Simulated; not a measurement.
# MgF2 (P4_2/mnm): Cu_Mg, q = +1

How does the lattice of MgF2 (P4_2/mnm) respond to Cu_Mg at charge +1, and which states lie at the filling edge? The model is a cell of 72 host atoms with 1 Mg taken out and 1 Cu put in.

Program: an electronic-structure code. Level of theory: plane-wave PAW DFT, PBEsol; relaxation and single points of a defect supercell at fixed charge in a uniform background. Results are calculated unless marked as measured.

### 1. The starting structure

The cell holds 72 atoms: 23 Mg, 48 F and 1 Cu. Its edges and angles: a = 9.279 Å, b = 9.279 Å, c = 9.191 Å, α = 90.0°, β = 90.0°, γ = 90.0°. It derives from MgF2 (space group P4_2/mnm). Nearest the centre at fractional (0.500, 0.500, 0.667): Cu68 at 0.00 Å, F15 at 1.99 Å, F71 at 1.99 Å, F28 at 2.00 Å, F54 at 2.00 Å, F34 at 2.00 Å, F48 at 2.00 Å, Mg62 at 3.06 Å. The cell carries charge +1.

Screening for the image-charge correction: ε∞ = (2.03, 2.03, 2.06), ε0 = (5.73, 5.73, 4.84), from a response run on this crystal (DFPT, PBEsol) at that run's own cell.

The cell's shortest repeat is 9.2 Å.

### 2. Relaxation, PBEsol

Random displacements of about 0.05 Å break the site symmetry at the start, so that the relaxation can reach a distorted minimum if there is one. Forces are taken at one point at (¼, ¼, ¼). The cell holds 1 electron fewer than the neutral one, with a uniform background that keeps it neutral on the whole.

Input file qp1.relax/input.yaml:

```yaml
crystal:
  lattice:
    - [9.27873723, 0.0, 0.0]
    - [0.0, 9.27873723, 0.0]
    - [0.0, 0.0, 9.19092355]
  atoms:
    - { symbol: Mg, position: [0.25, 0.25, 0.16666667] }
    - { symbol: Mg, position: [0.0, 0.0, 0.0] }
    - { symbol: F, position: [0.34826869, 0.34826869, 0.0] }
    - { symbol: F, position: [0.40173131, 0.09826869, 0.16666667] }
    - { symbol: F, position: [0.15173131, 0.15173131, 0.0] }
    - { symbol: F, position: [0.09826869, 0.40173131, 0.16666667] }
    - { symbol: Mg, position: [0.25, 0.25, 0.5] }
    - { symbol: Mg, position: [0.0, 0.0, 0.33333333] }
    - { symbol: F, position: [0.34826869, 0.34826869, 0.33333333] }
    - { symbol: F, position: [0.40173131, 0.09826869, 0.5] }
    - { symbol: F, position: [0.15173131, 0.15173131, 0.33333333] }
    - { symbol: F, position: [0.09826869, 0.40173131, 0.5] }
    - { symbol: Mg, position: [0.25, 0.25, 0.83333333] }
    - { symbol: Mg, position: [0.0, 0.0, 0.66666667] }
    - { symbol: F, position: [0.34826869, 0.34826869, 0.66666667] }
    - { symbol: F, position: [0.40173131, 0.09826869, 0.83333333] }
    - { symbol: F, position: [0.15173131, 0.15173131, 0.66666667] }
    - { symbol: F, position: [0.09826869, 0.40173131, 0.83333333] }
    - { symbol: Mg, position: [0.25, 0.75, 0.16666667] }
    - { symbol: Mg, position: [0.0, 0.5, 0.0] }
    - { symbol: F, position: [0.34826869, 0.84826869, 0.0] }
    - { symbol: F, position: [0.40173131, 0.59826869, 0.16666667] }
    - { symbol: F, position: [0.15173131, 0.65173131, 0.0] }
    - { symbol: F, position: [0.09826869, 0.90173131, 0.16666667] }
    - { symbol: Mg, position: [0.25, 0.75, 0.5] }
    - { symbol: Mg, position: [0.0, 0.5, 0.33333333] }
    - { symbol: F, position: [0.34826869, 0.84826869, 0.33333333] }
    - { symbol: F, position: [0.40173131, 0.59826869, 0.5] }
    - { symbol: F, position: [0.15173131, 0.65173131, 0.33333333] }
    - { symbol: F, position: [0.09826869, 0.90173131, 0.5] }
    - { symbol: Mg, position: [0.25, 0.75, 0.83333333] }
    - { symbol: Mg, position: [0.0, 0.5, 0.66666667] }
    - { symbol: F, position: [0.34826869, 0.84826869, 0.66666667] }
    - { symbol: F, position: [0.40173131, 0.59826869, 0.83333333] }
    - { symbol: F, position: [0.15173131, 0.65173131, 0.66666667] }
    - { symbol: F, position: [0.09826869, 0.90173131, 0.83333333] }
    - { symbol: Mg, position: [0.75, 0.25, 0.16666667] }
    - { symbol: Mg, position: [0.5, 0.0, 0.0] }
    - { symbol: F, position: [0.84826869, 0.34826869, 0.0] }
    - { symbol: F, position: [0.90173131, 0.09826869, 0.16666667] }
    - { symbol: F, position: [0.65173131, 0.15173131, 0.0] }
    - { symbol: F, position: [0.59826869, 0.40173131, 0.16666667] }
    - { symbol: Mg, position: [0.75, 0.25, 0.5] }
    - { symbol: Mg, position: [0.5, 0.0, 0.33333333] }
    - { symbol: F, position: [0.84826869, 0.34826869, 0.33333333] }
    - { symbol: F, position: [0.90173131, 0.09826869, 0.5] }
    - { symbol: F, position: [0.65173131, 0.15173131, 0.33333333] }
    - { symbol: F, position: [0.59826869, 0.40173131, 0.5] }
    - { symbol: Mg, position: [0.75, 0.25, 0.83333333] }
    - { symbol: Mg, position: [0.5, 0.0, 0.66666667] }
    - { symbol: F, position: [0.84826869, 0.34826869, 0.66666667] }
    - { symbol: F, position: [0.90173131, 0.09826869, 0.83333333] }
    - { symbol: F, position: [0.65173131, 0.15173131, 0.66666667] }
    - { symbol: F, position: [0.59826869, 0.40173131, 0.83333333] }
    - { symbol: Mg, position: [0.75, 0.75, 0.16666667] }
    - { symbol: Mg, position: [0.5, 0.5, 0.0] }
    - { symbol: F, position: [0.84826869, 0.84826869, 0.0] }
    - { symbol: F, position: [0.90173131, 0.59826869, 0.16666667] }
    - { symbol: F, position: [0.65173131, 0.65173131, 0.0] }
    - { symbol: F, position: [0.59826869, 0.90173131, 0.16666667] }
    - { symbol: Mg, position: [0.75, 0.75, 0.5] }
    - { symbol: Mg, position: [0.5, 0.5, 0.33333333] }
    - { symbol: F, position: [0.84826869, 0.84826869, 0.33333333] }
    - { symbol: F, position: [0.90173131, 0.59826869, 0.5] }
    - { symbol: F, position: [0.65173131, 0.65173131, 0.33333333] }
    - { symbol: F, position: [0.59826869, 0.90173131, 0.5] }
    - { symbol: Mg, position: [0.75, 0.75, 0.83333333] }
    - { symbol: Cu, position: [0.5, 0.5, 0.66666667] }
    - { symbol: F, position: [0.84826869, 0.84826869, 0.66666667] }
    - { symbol: F, position: [0.90173131, 0.59826869, 0.83333333] }
    - { symbol: F, position: [0.65173131, 0.65173131, 0.66666667] }
    - { symbol: F, position: [0.59826869, 0.90173131, 0.83333333] }
  host:
    repeats: [2, 2, 3]
    atoms:
      - { symbol: Mg, position: [0.5, 0.5, 0.5] }
      - { symbol: Mg, position: [0.0, 0.0, 0.0] }
      - { symbol: F, position: [0.69653738, 0.69653738, 0.0] }
      - { symbol: F, position: [0.80346262, 0.19653738, 0.5] }
      - { symbol: F, position: [0.30346262, 0.30346262, 0.0] }
      - { symbol: F, position: [0.19653738, 0.80346262, 0.5] }
total_charge: 1
basis:
  ecutwfc: 420
  xc_grid: 2
hamiltonian:
  xc: pbesol
  pseudopotentials: { kind: paw, paw: { folder: soft_1 }, xc_functional: pbe }
kpoints:
  mp_grid: { grid: [1, 1, 1], shift: [0.25, 0.25, 0.25] }
scf:
  occupations: { method: fixed }
  max_iter: 80
output:
  forces: true
  charged_corrections:
    epsilon: [2.03, 2.03, 2.06]
    static_epsilon: [5.73, 5.73, 4.84]
    defect_position: [0.5, 0.5, 0.666667]
relax:
  f_tol: 0.02
  max_steps: 80
  random_displacement: { amplitude: 0.05, seed: 8520 }
checkpoint:
  write: "../qp1.relax.run"
  compress: false
  write_wavefunctions: true
  write_every: 100000
```

Run with:

```bash
dft run input.yaml --threads 4 --pin off --max-ram 15073MiB --backend cpu --events-out ev --progress --plain --runs-dir out
```

Numbers of over 12 decimals in the logs are rounded to 6 here.

Log:

```text
[... repeated set-up lines and file paths are left out, and long positions are rounded to six places ...]
Engine: dft, aarch64-unknown-linux-gnu
Pseudopotentials: kind: paw
Pseudopotential: Mg, paw, valence charge 10, recommended cutoff 420 eV (normal), soft_1/Mg.paw
Pseudopotential: F, paw, valence charge 7, recommended cutoff 420 eV (normal), soft_1/F.paw
Pseudopotential: Cu, paw, valence charge 19, recommended cutoff 420 eV (normal), soft_1/Cu.paw
Functional definition: PBEsol
  exchange = pbesol_x
  correlation = pbesol_c
Crystal: 72 atoms, lattice volume = 791.292 Å³
Basis set: ecut = 420 eV, 15483 PW (Γ), exchange–correlation on 128×128×128 points (8 copies of the dense FFT grid, shifted against one another)
Bands: 364, of which v1, the nominal top of the filled ones, is band 292 counted from 1 (291 counted from 0)
Symmetry: 1 space group operations
k-points: 1
Non-local potential: Mg, projectors of the file, l = 0: 3, l = 1: 2, l = 2: 1
Non-local potential: F, projectors of the file, l = 0: 2, l = 1: 2, l = 2: 1
Non-local potential: Cu, projectors of the file, l = 0: 3, l = 1: 2, l = 2: 3, l = 3: 1
PAW form: soft (Blöchl's): semilocal exchange-correlation on the pseudo side does not see the compensation charge
PAW frozen core: Mg, regenerated for the run's functional, and the local potential with it (the file was generated under x = pbe(κ = 0.804, μ = 0.219515), c = pbe(β = 0.066725))
PAW frozen core: F, regenerated for the run's functional, and the local potential with it (the file was generated under x = pbe(κ = 0.804, μ = 0.219515), c = pbe(β = 0.066725))
PAW frozen core: Cu, regenerated for the run's functional, and the local potential with it (the file was generated under x = pbe(κ = 0.804, μ = 0.219515), c = pbe(β = 0.066725))
PAW one-centre angular grid: Mg, 110 points (default); XC on 64 Gauss nodes
PAW one-centre angular grid: F, 110 points (default); XC on 64 Gauss nodes
PAW one-centre angular grid: Cu, 590 points (default); XC on 64 Gauss nodes
Initial density: superposition of atomic densities (chi_scale 0.1, normalization cell, long waves kept (reshape's long-wave potential 0.27 eV rms))
Initial wavefunctions: pseudopotential atomic-orbital guess
Functional: x = pbesol(κ = 0.804, μ = 0.123457), c = pbesol(β = 0.046)
SCF iter   1: F=—  HF=-89137.894042 eV  |F-HF|=—  |Δ(HF+E_count)|=         —  Δρ=1.41e-1  dr2=1.15e2  ethr=3.10e-3  ⟨swp⟩=5.0  Hψ=1082  notcnv=0  defer=70
preconditioner: auto → Resta (q_TF=auto, 2.594 Å⁻¹)  ε∞=3.0  [insulator: Δε(μ)=0.161 eV  Ē_g=18.300 eV  n_scr=250 (ndim 8)  ℏωp=26.1 eV  f_vac=0.007  ε∞_Penn≈3.0]
SCF iter   2: F=—  HF=-89114.444365 eV  |F-HF|=—  |Δ(HF+E_count)|=    2.34e1  Δρ=9.52e-2  dr2=4.98e1  ethr=3.10e-3  ⟨swp⟩=4.0  Hψ=698  notcnv=0  defer=70
SCF iter   3: F=—  HF=-89107.792734 eV  |F-HF|=—  |Δ(HF+E_count)|=    6.65e0  Δρ=6.51e-2  dr2=2.89e1  ethr=3.10e-3  ⟨swp⟩=4.0  Hψ=982  notcnv=0  defer=69
SCF iter   4: F=—  HF=-89105.379292 eV  |F-HF|=—  |Δ(HF+E_count)|=    2.41e0  Δρ=4.62e-2  dr2=1.16e1  ethr=3.10e-3  ⟨swp⟩=4.0  Hψ=687  notcnv=0  defer=69
SCF iter   5: F=—  HF=-89104.697958 eV  |F-HF|=—  |Δ(HF+E_count)|=   6.81e-1  Δρ=3.71e-2  dr2=7.29e0  ethr=1.99e-3  ⟨swp⟩=2.0  Hψ=394  notcnv=0  defer=69
SCF iter   6: F=—  HF=-89103.224075 eV  |F-HF|=—  |Δ(HF+E_count)|=    1.47e0  Δρ=2.37e-2  dr2=2.95e0  ethr=1.25e-3  ⟨swp⟩=2.0  Hψ=392  notcnv=0  defer=70
SCF iter   7: F=—  HF=-89104.347580 eV  |F-HF|=—  |Δ(HF+E_count)|=    1.12e0  Δρ=3.25e-2  dr2=3.90e0  ethr=5.05e-4  ⟨swp⟩=3.0  Hψ=592  notcnv=0  defer=70
SCF iter   8: F=—  HF=-89103.970003 eV  |F-HF|=—  |Δ(HF+E_count)|=   3.78e-1  Δρ=5.84e-2  dr2=3.14e1  ethr=5.05e-4  ⟨swp⟩=2.0  Hψ=537  notcnv=0  defer=70  recentre
SCF iter   9: F=—  HF=-89103.621132 eV  |F-HF|=—  |Δ(HF+E_count)|=   3.49e-1  Δρ=2.39e-2  dr2=1.66e0  ethr=5.05e-4  ⟨swp⟩=2.0  Hψ=299  notcnv=0  defer=70
SCF iter  10: F=—  HF=-89103.488101 eV  |F-HF|=—  |Δ(HF+E_count)|=   1.33e-1  Δρ=5.20e-2  dr2=2.53e1  ethr=2.84e-4  ⟨swp⟩=2.0  Hψ=300  notcnv=0  defer=70  recentre
[...]
SCF iter  71: F=—  HF=-89102.906295 eV  |F-HF|=—  |Δ(HF+E_count)|=   9.05e-6  Δρ=1.60e-2  dr2=9.06e-1  ethr=1.73e-5  ⟨swp⟩=1.0  Hψ=297  notcnv=0  defer=67  recentre
SCF iter  72: F=—  HF=-89102.906281 eV  |F-HF|=—  |Δ(HF+E_count)|=   1.38e-5  Δρ=2.32e-3  dr2=2.08e-2  ethr=1.73e-5  ⟨swp⟩=1.0  Hψ=297  notcnv=0  defer=67
SCF iter  73: F=—  HF=-89102.906265 eV  |F-HF|=—  |Δ(HF+E_count)|=   1.65e-5  Δρ=8.88e-3  dr2=2.66e-1  ethr=3.56e-6  ⟨swp⟩=1.0  Hψ=297  notcnv=0  defer=67  recentre
SCF iter  74: F=—  HF=-89102.906250 eV  |F-HF|=—  |Δ(HF+E_count)|=   1.50e-5  Δρ=9.48e-3  dr2=3.11e-1  ethr=3.56e-6  ⟨swp⟩=1.0  Hψ=297  notcnv=0  defer=67
SCF iter  75: F=—  HF=-89102.906256 eV  |F-HF|=—  |Δ(HF+E_count)|=   6.64e-6  Δρ=9.06e-3  dr2=2.89e-1  ethr=3.56e-6  ⟨swp⟩=1.0  Hψ=297  notcnv=0  defer=67
SCF iter  76: F=—  HF=-89102.906248 eV  |F-HF|=—  |Δ(HF+E_count)|=   8.10e-6  Δρ=7.57e-3  dr2=2.00e-1  ethr=3.56e-6  ⟨swp⟩=1.0  Hψ=297  notcnv=0  defer=67
SCF iter  77: F=—  HF=-89102.906258 eV  |F-HF|=—  |Δ(HF+E_count)|=   1.03e-5  Δρ=9.42e-3  dr2=3.05e-1  ethr=3.56e-6  ⟨swp⟩=1.0  Hψ=297  notcnv=0  defer=67
SCF iter  78: F=—  HF=-89102.908144 eV  |F-HF|=—  |Δ(HF+E_count)|=   1.89e-3  Δρ=9.17e-3  dr2=2.86e-1  ethr=3.56e-6  ⟨swp⟩=1.0  Hψ=665  notcnv=0
SCF iter  79: F=—  HF=-89102.908154 eV  |F-HF|=—  |Δ(HF+E_count)|=   9.79e-6  Δρ=1.05e-2  dr2=3.71e-1  ethr=3.56e-6  ⟨swp⟩=1.0  Hψ=665  notcnv=0
SCF iter  80: F=—  HF=-89102.908132 eV  |F-HF|=—  |Δ(HF+E_count)|=   2.19e-5  Δρ=1.60e-2  dr2=9.00e-1  ethr=3.56e-6  ⟨swp⟩=1.0  Hψ=665  notcnv=0  recentre
Error: did not converge after 80 iterations: dr2 = 9.00e-1 (threshold 1.00e-5), under the density mixer `msr1`, which `scf.mixing.algorithm: auto` chose by the deck's other keys (type `scf.mixing.algorithm: msr1` to keep it); [...]
```

Elapsed: 70 s, on 4 threads of Arm Neoverse V1, shared host; peak memory 1.6 GiB.

The column dr2 measures how far the density is from self-consistency, as an energy; F and HF (Harris–Foulkes) agree once it is small.

Residual by cycle:

cycle, log10 residual and a bar from the least value:
```
        1        2.1 ##############################
        8        1.5 ########################
       15       -0.1 #####
       23        0.0 ######
       30        0.1 #######
       37       -0.1 #####
       44       -0.4 ##
       51       -0.4 ##
       58       -0.1 #####
       66       -0.4 ##
       73       -0.6 
       80        0.0 ######
```

No converged result was reached; the numbers in the log don't describe the system.

After 80 cycles the residual stands at 0.90, against 0.37 at cycle 41 and a least value of 0.021. The cap of 80 cycles in the input ended the loop.

The program's message: “Error: did not converge after 80 iterations: dr2 = 9.00e-1 (threshold 1.00e-5), under the density mixer `msr1`, which `scf.mixing.algorithm: auto` chose by the deck's other keys (type `scf.mixing.algo …”

(Continued in part 2 of 3.)

[Logs are printed without paths, hosts, clocks, repeated set-up lines and the standing remarks that a program may print on its own settings, such as how far it seeks lower states.]

[Hosts, paths, dates, database ids (printed as entryN), source tags and the programs' standing remarks are cut or masked in the printed files.]

[A defect's name tells the site on which it was built; relaxed atoms can leave that site.]

[For some hosts the program warned that the k-mesh of the response run may be too coarse for force constants and the static dielectric constant; such warnings are not shown here.]
